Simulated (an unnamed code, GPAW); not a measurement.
# Polarisability and absorbance of two-dimensional In2SeS (model structure)

Wanted: the polarisability per area and the absorbance of a In2SeS (model structure) sheet. The structure is a model built here, which may or may not match a known phase. The cell is first relaxed with the unnamed code.

Method: DFT, PBE, plane-wave PAW (GPAW data sets), scalar-relativistic, RPA, optical limit, in GPAW 26.7.0.

## Step 1: The starting structure

The cell holds 4 atoms: 2 In, 1 Se and 1 S. Its edges and angles: a = 4.013 Å, b = 4.013 Å, c = 33.950 Å, α = 90.0°, β = 90.0°, γ = 120.0°. All Ga replaced by In in a single layer of Ga2SeS. Vacuum lies along c. The height across the vacuum is the one that the program set for its solve, not the one typed.

## Step 2: Relaxation

Spectra hang on bond lengths, so the cell is first brought to its minimum.

This step: DFT, PBE, plane-wave PAW, default files, scalar-relativistic, relaxation (unnamed code).

The input, input.yaml:

```yaml
crystal:
  lattice:
    - [4.0132906525, -2.9e-09, 0.0]
    - [-2.0066453237, 3.4756116593, 0.0]
    - [0.0, 0.0, 20.71316188]
  atoms:
    - { symbol: In, position: [0.6666666667, 0.3333333333, 0.56885741] }
    - { symbol: In, position: [0.6666666667, 0.3333333333, 0.44030186] }
    - { symbol: Se, position: [0.0, 0.0, 0.37749481] }
    - { symbol: S, position: [0.0, 0.0, 0.62250519] }
  periodic: [true, true, false]
kpoints:
  mp_grid: { grid: [7, 7, 1] }
scf:
  occupations: { method: fermi_dirac, width: 0.05 }
hamiltonian:
  xc: pbe
output:
  forces: true
  stress: true
  write_density: true
  write_potential: true
  elf: true
  volumetric_format: npy
relax:
  f_tol: 0.02
  max_steps: 50
  cell: {}
```

Started as:

```sh
> dft run input.yaml --threads 1 --pin off --max-ram 4096MiB --backend cpu --events-out ev --progress --plain --runs-dir out
```

Numbers of over 12 decimals in the logs are rounded to 6 here.

What it wrote:

```text
Warning: crystal.periodic: the lattice vector that does not repeat stood 0.000° off the slab's normal, 20.713 Å along it as the deck builds it. The run solves the slab on a vector along the normal, 33.950 Å long, with every atom where it was (on the deck's vector they left 15.64 Å outside them, and the widest stretch free of ions among them is 2.66 Å). A fractional position that the run reports is one of the run's ce [...]
crystal.periodic: the lattice vector that does not repeat stood 0.000° off the slab's normal, 20.713 Å along it as the deck builds it. The run solves the slab on a vector along the normal, 33.950 Å long, with every atom where it was (on the deck's vector they left 15.64 Å outside them, and the widest stretch free of ions among them is 2.66 Å). A fractional position that the run reports is one of the run's cell, which [...]
Engine: dft, aarch64-unknown-linux-gnu
Pseudopotentials: kind: paw
Pseudopotential: In, paw, valence charge 13, recommended cutoff 420 eV (normal), In.paw
Pseudopotential: Se, paw, valence charge 16, recommended cutoff 420 eV (normal), Se.paw
Pseudopotential: S, paw, valence charge 6, recommended cutoff 420 eV (normal), S.paw
Functional definition: PBE
  parameter kappa = 0.804
  parameter beta = 0.066725
  exchange = pbe_x(kappa = kappa, mu = beta*pi^2/3)
  correlation = pbe_c(beta = beta)
Crystal: 4 atoms, lattice volume = 473.555 Å³
Basis set: ecut = 420 eV, 9317 PW (Γ), exchange–correlation on 54×54×480 points (8 copies of the dense FFT grid, shifted against one another)
Bands: 29, of which v1, the nominal top of the filled ones, is band 24 counted from 1 (23 counted from 0)
Symmetry: 6 space group operations
Space group: P3m1 (ITA 156), of the structure as read, at distance tolerance 7.8e-5 Å
k-points: 8 of 49 (time reversal used)
Non-local potential: In, projectors of the file, l = 0: 2, l = 1: 2, l = 2: 2, l = 3: 2
Non-local potential: Se, projectors of the file, l = 0: 2, l = 1: 2, l = 2: 3, l = 3: 1
Non-local potential: S, projectors of the file, l = 0: 2, l = 1: 2, l = 2: 2
PAW form: soft (Blöchl's): semilocal exchange-correlation on the pseudo side does not see the compensation charge
PAW one-centre angular grid: In, 590 points (default); XC on 64 Gauss nodes
PAW one-centre angular grid: Se, 590 points (default); XC on 64 Gauss nodes
PAW one-centre angular grid: S, 110 points (default); XC on 64 Gauss nodes
Initial density: superposition of atomic densities (neutral atoms: chi_scale 0, normalization atom), corrected by the library's trained network
Initial wavefunctions: pseudopotential atomic-orbital guess
Functional: x = pbe(κ = 0.804, μ = 0.219515), c = pbe(β = 0.066725)
SCF iter   1: F=—  HF=-17568.841405 eV  |F-HF|=—  |Δ(HF+E_count)|=         —  Δρ=1.03e-3  dr2=2.66e-2  ethr=1.77e-3  ⟨swp⟩=12.2  Hψ=1490  notcnv=0
preconditioner: auto → Resta (q_TF=auto, 1.863 Å⁻¹)  ε∞=1.6  [insulator: Δε(μ)=1.516 eV  Ē_g=13.555 eV  σ=0.050 eV  W_gap=1.00  n_scr=50 (ndim 8)  ℏωp=10.5 eV  f_vac=0.745  D(μ)=0.00/eV (n_scr^D=0)  ε∞_Penn≈1.6  vacuum switching on, ρ_ref=1.3e-2 e/Å³]
SCF iter   2: F=—  HF=-17568.847804 eV  |F-HF|=—  |Δ(HF+E_count)|=   6.40e-3  Δρ=1.13e-3  dr2=8.17e-2  ethr=5.55e-5  ⟨swp⟩=3.4  Hψ=534  notcnv=0  defer=7
SCF iter   3: F=—  HF=-17568.839264 eV  |F-HF|=—  |Δ(HF+E_count)|=   8.54e-3  Δρ=2.97e-4  dr2=2.19e-3  ethr=5.55e-5  ⟨swp⟩=2.9  Hψ=300  notcnv=0  defer=7
SCF iter   4: F=—  HF=-17568.839446 eV  |F-HF|=—  |Δ(HF+E_count)|=   1.82e-4  Δρ=1.45e-4  dr2=1.65e-4  ethr=4.56e-6  ⟨swp⟩=3.1  Hψ=480  notcnv=0  defer=6
SCF iter   5: F=—  HF=-17568.839542 eV  |F-HF|=—  |Δ(HF+E_count)|=   9.65e-5  Δρ=5.75e-5  dr2=2.20e-5  ethr=3.44e-7  ⟨swp⟩=2.6  Hψ=420  notcnv=0  defer=6
SCF iter   6: F=—  HF=-17568.839663 eV  |F-HF|=—  |Δ(HF+E_count)|=   1.21e-4  Δρ=1.85e-5  dr2=3.82e-6  ethr=4.58e-8  ⟨swp⟩=2.8  Hψ=416  notcnv=0  defer=6
SCF iter   7: F=—  HF=-17568.839665 eV  |F-HF|=—  |Δ(HF+E_count)|=   2.14e-6  Δρ=7.33e-6  dr2=2.59e-7  ethr=7.96e-9  ⟨swp⟩=2.9  Hψ=399  notcnv=0  defer=6
SCF iter   8: F=-17568.839666 eV  HF=-17568.839666 eV  |F-HF|=2.60e-8  |Δ(HF+E_count)|=   3.49e-7  Δρ=1.36e-6  dr2=1.12e-8  ethr=2.08e-10  ⟨swp⟩=13.1  Hψ=2143  notcnv=0
SCF 1 converged in 8 iterations: F = -17568.839666 eV  dr2 = 1.12e-8
  greatest PAW one-centre occupation: 1.000 electrons in one spin orbital (limit 2), on the Se atom at site 2 (counted from 0), in its partial waves of l = 2
relax step   1: F+E_penalty+E_count = -17568.83966556 eV  Δ(F+E_penalty+E_count) = +0.000e0 eV  max|allowed force component| = 9.101e-1 eV/Å  Δτ_max = 0.0000 Å  P = -0.006 N/m  Ω = 473.555 Å³  fix = [c, alpha, beta]  reactions: c -0.000 N/m  (8 SCF iters, dr2 threshold 1.00e-7 eV, accepted)
Crystal: 4 atoms, lattice volume = 471.931 Å³
Basis set: ecut = 420 eV, 9293 PW (Γ), exchange–correlation on 54×54×480 points (8 copies of the dense FFT grid, shifted against one another)
Initial density: handed on by an earlier stage of this run
Initial wavefunctions: those handed on with the density
iter 1 solved again at ethr=1.97e-4 eV; its pass at ethr=3.10e-3 eV (dr2=9.48e-2 eV) is discarded
SCF iter   1: F=—  HF=-17568.866523 eV  |F-HF|=—  |Δ(HF+E_count)|=         —  Δρ=5.59e-3  dr2=9.39e-2  ethr=1.97e-4  ⟨swp⟩=2.0  Hψ=1690  notcnv=0
preconditioner: auto → Resta (q_TF=auto, 1.864 Å⁻¹)  ε∞=1.6  [insulator: Δε(μ)=1.393 eV  Ē_g=13.439 eV  σ=0.050 eV  W_gap=1.00  n_scr=50 (ndim 8)  ℏωp=10.5 eV  f_vac=0.731  D(μ)=0.00/eV (n_scr^D=0)  ε∞_Penn≈1.6  vacuum switching on, ρ_ref=1.3e-2 e/Å³]
SCF iter   2: F=—  HF=-17568.858284 eV  |F-HF|=—  |Δ(HF+E_count)|=   8.24e-3  Δρ=2.42e-3  dr2=5.78e-2  ethr=1.96e-4  ⟨swp⟩=4.1  Hψ=505  notcnv=0  defer=2
SCF iter   3: F=—  HF=-17568.865575 eV  |F-HF|=—  |Δ(HF+E_count)|=   7.29e-3  Δρ=1.94e-3  dr2=1.36e-1  ethr=1.20e-4  ⟨swp⟩=4.6  Hψ=549  notcnv=0  defer=3  recentre
SCF iter   4: F=—  HF=-17568.855469 eV  |F-HF|=—  |Δ(HF+E_count)|=   1.01e-2  Δρ=9.76e-4  dr2=1.72e-2  ethr=1.20e-4  ⟨swp⟩=4.0  Hψ=349  notcnv=0  defer=6
SCF iter   5: F=—  HF=-17568.854525 eV  |F-HF|=—  |Δ(HF+E_count)|=   9.45e-4  Δρ=2.58e-4  dr2=2.58e-4  ethr=3.57e-5  ⟨swp⟩=2.1  Hψ=325  notcnv=0  defer=8
SCF iter   6: F=—  HF=-17568.854647 eV  |F-HF|=—  |Δ(HF+E_count)|=   1.23e-4  Δρ=1.30e-4  dr2=7.93e-5  ethr=5.37e-7  ⟨swp⟩=3.2  Hψ=474  notcnv=0  defer=6
SCF iter   7: F=—  HF=-17568.854652 eV  |F-HF|=—  |Δ(HF+E_count)|=   5.35e-6  Δρ=3.19e-5  dr2=9.89e-6  ethr=1.65e-7  ⟨swp⟩=2.9  Hψ=432  notcnv=0  defer=6
[...]
SCF iter   2: F=—  HF=-17568.912284 eV  |F-HF|=—  |Δ(HF+E_count)|=   8.26e-4  Δρ=9.50e-4  dr2=8.13e-3  ethr=2.34e-5  ⟨swp⟩=3.1  Hψ=432  notcnv=0
SCF iter   3: F=—  HF=-17568.913594 eV  |F-HF|=—  |Δ(HF+E_count)|=   1.31e-3  Δρ=7.48e-4  dr2=2.11e-2  ethr=1.69e-5  ⟨swp⟩=3.9  Hψ=443  notcnv=0  recentre
SCF iter   4: F=—  HF=-17568.911805 eV  |F-HF|=—  |Δ(HF+E_count)|=   1.79e-3  Δρ=2.83e-4  dr2=1.31e-3  ethr=1.69e-5  ⟨swp⟩=2.4  Hψ=356  notcnv=0  defer=5
SCF iter   5: F=—  HF=-17568.911713 eV  |F-HF|=—  |Δ(HF+E_count)|=   9.28e-5  Δρ=8.17e-5  dr2=2.65e-5  ethr=2.74e-6  ⟨swp⟩=2.2  Hψ=369  notcnv=0  defer=3
SCF iter   6: F=—  HF=-17568.911809 eV  |F-HF|=—  |Δ(HF+E_count)|=   9.61e-5  Δρ=3.58e-5  dr2=4.56e-6  ethr=5.52e-8  ⟨swp⟩=3.0  Hψ=429  notcnv=0  defer=3
SCF iter   7: F=—  HF=-17568.911810 eV  |F-HF|=—  |Δ(HF+E_count)|=   1.70e-6  Δρ=1.11e-5  dr2=1.25e-6  ethr=9.49e-9  ⟨swp⟩=3.0  Hψ=441  notcnv=0  defer=3
SCF iter   8: F=-17568.911810 eV  HF=-17568.911810 eV  |F-HF|=9.01e-8  |Δ(HF+E_count)|=   2.77e-7  Δρ=4.11e-6  dr2=1.26e-7  ethr=8.33e-10  ⟨swp⟩=13.6  Hψ=2162  notcnv=0
SCF 3 converged in 8 iterations: F = -17568.911810 eV  dr2 = 1.26e-7
relax step   3: F+E_penalty+E_count = -17568.91181005 eV  Δ(F+E_penalty+E_count) = -5.716e-2 eV  max|allowed force component| = 2.028e-1 eV/Å  Δτ_max = 0.0732 Å  P = -0.048 N/m  Ω = 471.943 Å³  energy of the carried Pulay correction = +7.244e-5 eV  fix = [c, alpha, beta]  reactions: c -0.000 N/m  (8 SCF iters, dr2 threshold 4.00e-7 eV, accepted)
[...]
relax step   4: F+E_penalty+E_count = -17568.91628028 eV  Δ(F+E_penalty+E_count) = -4.470e-3 eV  max|allowed force component| = 1.085e-1 eV/Å  Δτ_max = 0.0345 Å  P = -0.039 N/m  Ω = 471.236 Å³  energy of the carried Pulay correction = +1.043e-4 eV  fix = [c, alpha, beta]  reactions: c -0.000 N/m  (8 SCF iters, dr2 threshold 4.00e-7 eV, accepted)
[...]
relax step   5: F+E_penalty+E_count = -17568.91669425 eV  Δ(F+E_penalty+E_count) = -4.140e-4 eV  max|allowed force component| = 7.208e-2 eV/Å  Δτ_max = 0.0126 Å  P = +0.081 N/m  Ω = 471.205 Å³  energy of the carried Pulay correction = +1.057e-4 eV  fix = [c, alpha, beta]  reactions: c +0.000 N/m  (6 SCF iters, dr2 threshold 4.00e-7 eV, accepted)
[...]
relax step   6: F+E_penalty+E_count = -17568.91708532 eV  Δ(F+E_penalty+E_count) = -3.911e-4 eV  max|allowed force component| = 4.998e-3 eV/Å  Δτ_max = 0.0089 Å  P = +0.006 N/m  Ω = 471.092 Å³  energy of the carried Pulay correction = +1.109e-4 eV  fix = [c, alpha, beta]  reactions: c +0.000 N/m  (5 SCF iters, dr2 threshold 3.25e-7 eV, accepted)
Initial wavefunctions: pseudopotential atomic-orbital guess (no wavefunctions were taken with the density)
iter 1 solved again at ethr=3.56e-7 eV; its pass at ethr=3.10e-3 eV (dr2=1.71e-4 eV) is discarded
SCF iter   1: F=—  HF=-17568.916899 eV  |F-HF|=—  |Δ(HF+E_count)|=         —  Δρ=9.10e-6  dr2=2.81e-7  ethr=3.56e-7  ⟨swp⟩=5.0  Hψ=2362  notcnv=0
preconditioner: auto → Resta (q_TF=auto, 1.865 Å⁻¹)  ε∞=1.6  [insulator: Δε(μ)=1.507 eV  Ē_g=13.470 eV  σ=0.050 eV  W_gap=1.00  n_scr=50 (ndim 8)  ℏωp=10.5 eV  f_vac=0.739  D(μ)=0.00/eV (n_scr^D=0)  ε∞_Penn≈1.6  vacuum switching on, ρ_ref=1.3e-2 e/Å³]
SCF iter   2: F=—  HF=-17568.916973 eV  |F-HF|=—  |Δ(HF+E_count)|=   7.45e-5  Δρ=4.40e-6  dr2=6.14e-8  ethr=5.85e-10  ⟨swp⟩=4.6  Hψ=719  notcnv=0
SCF iter   3: F=—  HF=-17568.916973 eV  |F-HF|=—  |Δ(HF+E_count)|=   4.67e-8  Δρ=1.41e-6  dr2=3.32e-8  ethr=1.28e-10  ⟨swp⟩=3.0  Hψ=458  notcnv=0
SCF iter   4: F=—  HF=-17568.916973 eV  |F-HF|=—  |Δ(HF+E_count)|=   1.19e-8  Δρ=1.31e-6  dr2=1.08e-7  ethr=6.91e-11  ⟨swp⟩=3.1  Hψ=439  notcnv=0  recentre
SCF iter   5: F=—  HF=-17568.916973 eV  |F-HF|=—  |Δ(HF+E_count)|=   9.71e-9  Δρ=6.00e-7  dr2=7.15e-9  ethr=6.91e-11  ⟨swp⟩=2.6  Hψ=308  notcnv=0
SCF iter   6: F=—  HF=-17568.916973 eV  |F-HF|=—  |Δ(HF+E_count)|=   1.36e-9  Δρ=1.56e-7  dr2=3.29e-10  ethr=1.49e-11  ⟨swp⟩=2.4  Hψ=343  notcnv=0
SCF iter   7: F=—  HF=-17568.916973 eV  |F-HF|=—  |Δ(HF+E_count)|=  4.58e-10  Δρ=4.85e-8  dr2=1.99e-11  ethr=1.00e-12  ⟨swp⟩=2.8  Hψ=444  notcnv=0
SCF iter   8: F=-17568.916973 eV  HF=-17568.916973 eV  |F-HF|=6.55e-11  |Δ(HF+E_count)|=  7.28e-12  Δρ=2.08e-8  dr2=2.26e-12  ethr=1.00e-12  ⟨swp⟩=10.6  Hψ=1477  notcnv=0
SCF 7 converged in 8 iterations: F = -17568.916973 eV  dr2 = 2.26e-12
relax step   7: F+E_penalty+E_count = -17568.91697325 eV  Δ(F+E_penalty+E_count) = +1.121e-4 eV  max|allowed force component| = 4.931e-3 eV/Å  Δτ_max = 0.0000 Å  P = +0.006 N/m  Ω = 471.092 Å³  fix = [c, alpha, beta]  reactions: c +0.000 N/m  stress off target by 6.17e-3 N/m on what of the cell is left free  SCF on the basis re-selected at this cell (its energy is not comparable with the rows above)  (8 SCF iters)
basis re-selected at this cell: Δ(F+E_penalty+E_count) = +1.121e-4 eV, ΔP = +0.000 N/m vs the last step (what re-selecting the basis moved, of the pressure what is left beyond the Pulay correction that the steps carried, after the strain that the cell walked since its last selection, with what the two solves' SCF thresholds leave and, on support functions, any second-order correction that the steps lacked; it is no m [...]
SCF converged after 8 iterations
Free energy (F): -17568.916973 eV
Harris-Foulkes:  -17568.916973 eV  (|F-HF|=6.55e-11)
Internal energy: -17568.916973 eV  (E = F + TS)
E sigma→0 (E₀):  -17568.916973 eV
Entropy (-TS):   -0.000000 eV (-0.000 meV/atom)
Fermi energy:    -5.327296 eV
--- Per-component energies (eV) ---
  E_band       = -1115.158428
  E_kinetic    = 708.669734
  E_local      = -97411.450355  (includes V_loc(G=0)·N_el)
  E_nonlocal   = 167.535160
  E_hartree    = 48097.997678
  E_xc         = -630.289114
  E_vxc        = -381.962293  (∫ρ·V_xc dr)
  E_paw        = -10822.232012  (= ΣΔE_a)
  E_vpaw       = -393.945493  (= ΣTr[D̂ρ^β])
  E_aug_tail   = -0.000547  (compensation charges beyond the density's cutoff)
  E_ewald      = 42320.852482
  E_smearing   = -0.000000  (= −TS)
  E_closure    = 0.000000  (closes the sum)
  Σ components = -17568.916973   (vs F -17568.916973, Δ=0.00e0)
--- Forces (eV/Å), atoms counted from 1 ---
  atom   1  In    -0.00000000     0.00000000    -0.00493107
  atom   2  In    -0.00000000    -0.00000000    -0.00080946
  atom   3  Se     0.00000000    -0.00000000     0.00379345
  atom   4  S      0.00000000     0.00000000     0.00194640
  max |Σ_I F_I| component: 6.83e-7 eV/Å
--- 2D stress c σ (N/m, compression-positive) ---
        0.006165      -0.000000       0.000000
       -0.000000       0.006165       0.000000
        0.000000       0.000000       0.000000
  P = ½ c Tr σ = 0.0062 N/m
--- Band table (eV; the first three rows and the last of 8) ---
  k-point 0: bands = [... 20 lower, -7.1481, -6.4342, -6.4342, -6.2178, -4.6289, -3.2434, -0.9763, -0.9763, ... 1 higher]
  k-point 1: bands = [... 20 lower, -7.3498, -7.3384, -6.6557, -6.1357, -3.9003, -2.5365, -1.7358, -0.8035, ... 1 higher]
  k-point 2: bands = [... 20 lower, -7.8900, -7.7202, -7.0851, -6.2839, -3.4860, -3.3011, -1.3946, -1.1768, ... 1 higher]
  k-point 7: bands = [... 20 lower, -8.7256, -8.0579, -7.4908, -6.9591, -3.3559, -3.0137, -1.9808, -0.8807, ... 1 higher]
  the weakly bound empty levels are not read free of the cell's end (no_gap_told)
--- Relaxed structure (6 steps of the walk, 6 accepted, 1 SCFs on fresh bases) ---
  F+E_penalty+E_count = -17568.91697325 eV   max|allowed force component| = 4.931e-3 eV/Å   (the final SCF, on the basis selected at the relaxed cell)
  cell:  # Å, volume = 471.0917 Å³
    - [4.002841, -2.914634077202397e-9, 0]
    - [-2.001420, 3.466562, 0]
    - [0, 0, 33.949879]
  atoms:
    - { symbol: In, position: [0.666667, 0.333333, 0.349476] }
    - { symbol: In, position: [0.666667, 0.333333, 0.266224] }
    - { symbol: Se, position: [-3.235388604691421e-17, 1.850371707537387e-17, 0.227376] }
    - { symbol: S, position: [-2.3160277836337826e-17, 1.8503717083103724e-17, 0.382732] }
```

Run time: 68 s. Hardware: 1 thread of Arm Neoverse V2, shared host; peak memory 0.57 GiB.

With the open boundary the program solves in a cell lengthened to 33.9 Å along the normal; volumes below are of that cell.

Relaxation path:

| step | energy less that of the first step (eV) | largest force component (eV/Å) | volume (Å³) |
| --- | --- | --- | --- |
| 1 | 0.0000 | 0.9101 | 473.55 |
| 2 | -0.0150 | 0.5832 | 471.93 |
| 3 | -0.0721 | 0.2028 | 471.94 |
| 4 | -0.0766 | 0.1085 | 471.24 |
| 5 | -0.0770 | 0.0721 | 471.20 |
| 6 | -0.0774 | 0.0050 | 471.09 |
| 7* | -0.0773 | 0.0049 | 471.09 |

Relaxation steps marked * repeat the geometry before them on a plane-wave basis chosen anew for their cell, so energy and pressure can jump there.

Forces are held to the 6 operations that the run works with; a distortion that breaks them can't arise in this run.

| cell as run | before | after | change |
| --- | --- | --- | --- |
| a (Å) | 4.013 | 4.003 | -0.3 % |
| b (Å) | 4.013 | 4.003 | -0.3 % |

The atoms that moved most (Å, along periodic axes as changes of fractional coordinates times the final cell, across vacuum about the mean position):

| atom | dx | dy | dz | length |
| --- | --- | --- | --- | --- |
| Se3 | 0.000 | 0.000 | -0.100 | 0.100 |
| S4 | 0.000 | 0.000 | 0.100 | 0.100 |
| In1 | 0.000 | 0.000 | 0.082 | 0.082 |
| In2 | 0.000 | 0.000 | -0.082 | 0.082 |

The relaxed structure:

```
In Se S
1.0
     4.00284    0.00000    0.00000
    -2.00142    3.46656    0.00000
     0.00000    0.00000   33.94988
In Se S
2 1 1
Cartesian
  2.0014 1.1555 11.8647
  2.0014 1.1555 9.0383
  0.0000 0.0000 7.7194
  0.0000 0.0000 12.9937
```

The relaxation ends with a largest force component of 0.0049 eV/Å.

(Part 1 of 2 ends here.)

[Machine, clock and banner lines and Python warnings are left out of the logs.]

[Logs are printed without paths, hosts, clocks, repeated set-up lines and the standing remarks that a program may print on its own settings, such as how far it seeks lower states.]

[Hosts, paths, dates, database ids (printed as entryN), source tags and the programs' standing remarks are cut or masked in the printed files.]
